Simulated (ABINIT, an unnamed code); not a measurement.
# TePb (Fm-3m): Bethe-Salpeter spectra with ABINIT, part 3 of 3

Wanted: excitons and ε₂ of TePb (Fm-3m).

ABINIT 10.8.3 and the unnamed code; PBE and many-body steps on it, plane waves. Known limits of the many-body steps: not at the basis limit; model gap, bands may invert with spin-orbit coupling; mesh may overstate the screening; no spin-orbit coupling; coarse k mesh; bindings not settled in the k mesh.

So far. Step 12 (Empty states on the mesh, 8×8×8 mesh, 37 bands): On this mesh the gap is 0.863 eV.

**13. Denser, shifted k mesh (8×8×8)**

This step: Bethe-Salpeter equation on PBE with a scissors shift, plane waves, norm-conserving pseudopotentials.

run.abi reads:

```
acell 3*1.0 Angstrom
rprim 
  -0.000000000000 3.231000000000 3.231000000000
  3.231000000000 0.000000000000 3.231000000000
  3.231000000000 3.231000000000 0.000000000000
ntypat 2
znucl 52 82
natom 2
typat 1 2
xred 
  0.500000000000 0.500000000000 0.500000000000
  0.000000000000 0.000000000000 0.000000000000
pp_dirpath "pseudos"
pseudos "Te.upf, Pb.upf"
ecut 39
ngkpt 8 8 8
nshiftk 1
shiftk 0.11 0.21 0.31
kptopt 3
chksymbreak 0
istwfk *1
occopt 1
irdwfk 1
optdriver 99
bs_calctype 1
mbpt_sciss 0.168 eV
bs_loband 21
nband 27
bs_exchange_term 1
bs_coulomb_term 21
bs_coupling 0
bs_algorithm 2
bs_freq_mesh 0 7 0.05 eV
zcut 0.15 eV
ecuteps 3
ecutwfn 19.5
inclvkb 2
mdf_epsinf 28.52
irdden 1
bs_haydock_niter 300
bs_haydock_tol -0.02 0
indata_prefix "in"
outdata_prefix "out"
tmpdata_prefix "tmp"
```

Run with:

```console
OMP_NUM_THREADS=1 mpirun -n 8 abinit run.abi > log
```

Numbers of over 12 decimals in the logs are rounded to 6 here.

Output:

```text
.Version 10.8.3 of ABINIT. v10.8.2 released Aug 2026.

 Symmetries : space group Fm -3 m (#225); Bravais cF (face-center cubic)
[... echo of the input left out ...]
== DATASET  1 ==================================================================
-   mpi_nproc: 8, omp_nthreads: 1 (-1 if OMP is not activated)

--- !DatasetInfo
iteration_state: {dtset: 1, }
dimensions: {natom: 2, nkpt: 512, mband: 27, nsppol: 1, nspinor: 1, nspden: 1, mpw: 1894, }
cutoff_energies: {ecut:  19.5, pawecutdg:  -1.0, }
[...]
0.0500  28.3073   0.1109  26.2169   0.0844  27.5720   0.0994
   0.1000  28.3610   0.2229  26.2581   0.1694  27.6205   0.1998
[...]
0.4000  29.4942   0.9983  27.1174   0.7390  28.6352   0.8801
   0.4500  29.8369   1.1629  27.3740   0.8532  28.9398   1.0192

== END DATASET(S) ==============================================================
================================================================================

 -outvars: echo values of variables after computation  --------
           etotal      0.0000000000E+00
            nband          27
             nkpt         512
          spgroup         225
 [... the other variables as echoed above ...]

 Calculation completed.
```

The job ended (8 MPI ranks of Intel Xeon Platinum 8488C (Sapphire Rapids), shared host).

This step gave:

```
direct gap of the transition levels : 1.031 eV
transitions in the window           : 6144
Coulomb term of one mesh cell       : 0.04404 eV
```

Mean over the three Cartesian directions of q; broadening 0.15 eV; transition window only. Limits: finite bands, cutoff and mesh; no spin-orbit coupling; exciton not shown settled in the k mesh. Table of ε₂ by photon energy; read off at these points:

| photon energy (eV) | BSE | no electron-hole interaction | Kohn-Sham, no shift |
| --- | --- | --- | --- |
| 0.000 | 0 | 0 | 0 |
| 0.250 | 0.517 | 0.437 | 0.581 |
| 0.500 | 1.17 | 0.979 | 1.35 |
| 0.750 | 2.28 | 1.84 | 2.84 |
| 1.000 | 4.86 | 3.81 | 5.57 |
| 1.250 | 9.42 | 7.00 | 13.1 |
| 1.500 | 26.3 | 18.5 | 29.3 |
| 1.750 | 46.9 | 34.9 | 52.0 |
| 2.000 | 72.7 | 61.3 | 70.5 |
| 2.050 | 73.6 | 65.8 | 68.4 |
| 2.150 | 68.2 | 70.6 | 57.6 |
| 2.250 | 55.0 | 65.6 | 46.8 |
| 2.500 | 31.0 | 39.6 | 29.8 |
| 2.750 | 19.8 | 25.9 | 18.7 |
| 3.000 | 13.6 | 16.9 | 13.9 |
| 3.250 | 10.2 | 12.7 | 10.3 |
| 3.500 | 7.32 | 9.33 | 7.53 |
| 3.750 | 5.19 | 6.67 | 5.27 |
| 4.000 | 4.08 | 4.98 | 4.48 |
| 4.250 | 3.50 | 4.23 | 3.67 |
| 4.500 | 2.80 | 3.38 | 2.91 |
| 4.750 | 2.32 | 2.73 | 2.50 |
| 5.000 | 2.14 | 2.44 | 2.42 |
| 5.250 | 2.20 | 2.44 | 2.58 |
| 5.500 | 2.62 | 2.72 | 3.14 |
| 5.750 | 3.23 | 3.31 | 3.55 |
| 6.000 | 3.55 | 3.59 | 4.02 |
| 6.250 | 4.56 | 4.56 | 4.56 |
| 6.500 | 4.05 | 4.36 | 4.71 |
| 6.750 | 4.77 | 4.93 | 4.64 |

**14. Negative scissors**

Changes to run.abi since step 13:

```diff
@@ -15,6 +15,6 @@
 ecut 39
-ngkpt 8 8 8
+ngkpt 4 4 4
 nshiftk 1
-shiftk 0.11 0.21 0.31
-kptopt 3
+shiftk 0 0 0
+kptopt 1
 chksymbreak 0
@@ -25,18 +25,15 @@
 bs_calctype 1
-mbpt_sciss 0.168 eV
+mbpt_sciss -3.0 eV
 bs_loband 21
-nband 27
+nband 26
 bs_exchange_term 1
-bs_coulomb_term 21
+bs_coulomb_term 11
 bs_coupling 0
-bs_algorithm 2
-bs_freq_mesh 0 7 0.05 eV
+bs_algorithm 1
+bs_freq_mesh 0 1 0.05 eV
 zcut 0.15 eV
-ecuteps 3
+ecuteps 4
 ecutwfn 19.5
 inclvkb 2
-mdf_epsinf 28.52
-irdden 1
-bs_haydock_niter 300
-bs_haydock_tol -0.02 0
+irdscr 1
 indata_prefix "in"
```

Output:

```text
.Version 10.8.3 of ABINIT. v10.8.2 released Aug 2026.

 Symmetries : space group Fm -3 m (#225); Bravais cF (face-center cubic)
================================================================================
 Values of the parameters that define the memory need of the present run
     intxc =       0    ionmov =       0      iscf =       7    lmnmax =       8
     lnmax =       8     mgfft =      36  mpssoang =       4    mqgrid =    3001
     natom =       2  nloc_mem =       1    nspden =       1   nspinor =       1
    nsppol =       1      nsym =      48    n1xccc =    2501    ntypat =       2
    occopt =       1   xclevel =       2
-    mband =          26        mffmem =           1         mkmem =           1
       mpw =        1893          nfft =       46656          nkpt =           8
================================================================================
  Rough estimation (10% accuracy) of disk space for files :
================================================================================

--------------------------------------------------------------------------------
------------- Echo of variables that govern the present computation ------------
--------------------------------------------------------------------------------
 -outvars: echo values of preprocessed input variables --------
            acell      1.8897261259E+00  1.8897261259E+00  1.8897261259E+00 Bohr

     bs_algorithm           1
     bs_freq_mesh      0.00000000E+00  3.67493222E-02  1.83746611E-03 Hartree
        bs_loband          21
      chksymbreak           0
             ecut      1.95000000E+01 Hartree
          ecuteps      4.00000000E+00 Hartree
          ecutwfn      1.95000000E+01 Hartree
-          fftalg         312
           irdscr           1
[...]
q = (  0.000000  1.122084  0.000000) [r.l.u.]
 q = (  0.000000  0.000000  1.122084) [r.l.u.]
 q = (  0.000000  0.971753  0.971753) [r.l.u.]
 q = (  0.971753  0.000000  0.971753) [r.l.u.]
 q = (  0.971753  0.971753  0.000000) [r.l.u.]
 Number of electrons calculated from density =   45.8229; Expected =   46.0000
 average of density, n =  0.100657
 r_s =    1.3336
 omega_plasma =   30.6040 [eV]

. Writing resonant excitonic Hamiltonian on file out_BSR; file size=   0.00 [Gb].
 Direct diagonalization of the resonant excitonic Hamiltonian, Matrix size= 576
. Using LAPACK sequential version.
 Excitonic eigenvalues in eV up to n=   32
************************************************************-964.99798-878.71655
-831.50493-734.15254-646.08215-629.72480-587.67880-573.11291-511.48186-503.96088
-448.23453-433.53192-415.37451-397.35128-373.90636-353.95842-334.43245-324.37452
-314.19176-304.96398-292.81863-285.42677-275.33449-262.73555-254.40561-248.63014

 First excitonic eigenvalue= ******* [eV]
 Last  excitonic eigenvalue= 1998.86 [eV]

 GW  direct gap       0.00  0.00 [eV]
 EXC direct gap       0.05  0.00 [eV]
 EXC binding energy  -0.05  0.00 [eV]

 Excitonic eigenvalues up to the GW energy gap [eV]

 Macroscopic dielectric function:
 omega [eV] <KS_RPA_nlf>  <GW_RPA_nlf>  <BSE>
   0.0000  39.5601   0.0000 -53.8652   0.0000  40.3168   0.0000
   0.0500  39.6051   0.2937 -53.8631  -3.3535  40.0795   2.4943
   0.1000  39.7408   0.5949 -53.5239  -7.1510  39.4982   4.7710
[...]
0.4000  42.7385   3.1885 -47.0001 -15.0294  33.9882  12.8467
   0.4500  43.6789   3.9648 -49.0152 -18.0539  33.9721  13.7593

 Writing KS-RPA macroscopic dielectric function without local fields to file: out_RPA_NLF_MDF
 Writing GW-RPA macroscopic dielectric function without local fields to file: out_GW_NLF_MDF
 Writing EXC Macroscopic dielectric function to file: out_EXC_MDF

--- !ERROR
message: |
    The integral of the imaginary of dielectric function is negative !!!

--- !ERROR
message: |
    The integral of the imaginary of dielectric function is negative !!!

--- from the log ---
The integral of the imaginary of dielectric function is negative !!!
```

The job ended (8 MPI ranks).

The run stopped with an error.

The program's words: The integral of the imaginary of dielectric function is negative !!!

The fault put into this input: negative scissors.

**15. The runs together**

| run | mesh | transitions | broadening (eV) | direct gap (eV) | lowest state (eV) | binding (eV) | mesh cell's term (eV) | tallest peak (eV) | height |
| --- | --- | --- | --- | --- | --- | --- | --- | --- | --- |
| excitons | 4×4×4 | 768 | 0.15 | 0.907 | 0.861 | 0.046 | 0.065 | 1.40 | 74.0 |
| triplet (no exchange term) | 4×4×4 | 576 | 0.15 | 0.907 | 0.839 | 0.068 | 0.065 | - | - |
| beyond Tamm-Dancoff | 4×4×4 | 576 | 0.15 | 0.907 | 0.860 | 0.047 | 0.065 | 1.40 | 73.0 |
| model screening | 4×4×4 | 768 | 0.15 | 0.907 | - | - | 0.088 | 1.35 | 70.7 |
| denser, shifted k mesh (6×6×6) | 6×6×6 | 2592 | 0.15 | 1.107 | - | - | 0.059 | 2.00 | 67.4 |
| denser, shifted k mesh (8×8×8) | 8×8×8 | 6144 | 0.15 | 1.031 | - | - | 0.044 | 2.05 | 73.6 |

**16. Summary of results**

```yaml
excitons: lowest state 0.861 eV (not settled in the k mesh)
triplet_no_exchange_term: lowest state 0.839 eV (not settled in the k mesh)
beyond_tamm_dancoff: lowest state 0.860 eV (not settled in the k mesh)
model_screening: tallest peak 1.4 eV
denser_shifted_k_mesh_6x6x6: tallest peak 2.0 eV
denser_shifted_k_mesh_8x8x8: tallest peak 2.0 eV
```

On the 4×4×4 mesh the lowest exciton lies at 0.861 eV, 0.046 eV below the direct gap; one cell of the mesh carries a screened Coulomb term of 0.07 eV, so this binding is not shown settled. That state is dark or weak; the first strong one lies at 0.867 eV. Bindings below are those of the lowest state. Triplet (no exchange term), against «excitons (4×4×4)»: the lowest state moves by −0.022 eV (keys changed: nband, bs_exchange_term and bs_freq_mesh). Triplets are dark. Beyond Tamm-Dancoff, against «excitons (4×4×4)»: the lowest state stays within 0.01 eV (keys changed: nband, bs_coupling and bs_freq_mesh). Model screening, against «excitons (4×4×4)»: the tallest peak goes from 1.40 eV to 1.35 eV (keys changed: bs_coulomb_term, bs_algorithm, irdscr, mdf_epsinf, irdden, bs_haydock_niter and bs_haydock_tol). Denser, shifted k mesh (6×6×6), against «model screening (4×4×4)»: the tallest peak goes from 1.35 eV to 2.00 eV (keys changed: ngkpt, shiftk, kptopt and ecuteps). Denser, shifted k mesh (8×8×8), against «denser, shifted k mesh (6×6×6)»: the tallest peak goes from 2.00 eV to 2.05 eV (keys changed: ngkpt). For «beyond Tamm-Dancoff» the program prints the energy to 0.01 eV alone, so further digits and smaller shifts mean nothing. A rigid shift treats all transitions alike. In the G0W0 table the openings from the upper filled bands to the empty bands at the same k run from +0.17 to +0.51 eV (median +0.42), where the shift is +0.17 eV, so peaks stand off by such differences. Lines within a few meV of each other can be one level split by numerical noise, or distinct levels. Screening is static and electronic alone, and only transitions inside the band window count. Where an edge is built on 6p states of lead, bismuth or thallium, scalar-relativistic gaps usually stand too wide, by a few tenths to over one eV. The many-body steps are scalar-relativistic: spin-orbit coupling is not in them.

[Paths, hosts, dates, memory and timing lines, banners, echoed tables and standing remarks are left out of the program output.]

[Logs are printed without paths, hosts, clocks, repeated set-up lines and the standing remarks that a program may print on its own settings, such as how far it seeks lower states.]

[Runs of the session that timed out or met a known fault of the program may be left out.]

[Hosts, paths, dates, database ids (printed as entryN), source tags and the programs' standing remarks are cut or masked in the printed files.]

[G0W0 gaps are taken among the corrected bands and points alone; a level outside them can change the order at an edge.]

[Where the unnamed code stands beside ABINIT at settings called matched, ABINIT's density can come from a denser mesh and the files from another edition; pairs whose starting gaps differed by over 0.03 eV were left out, so agreement reads better than it is.]
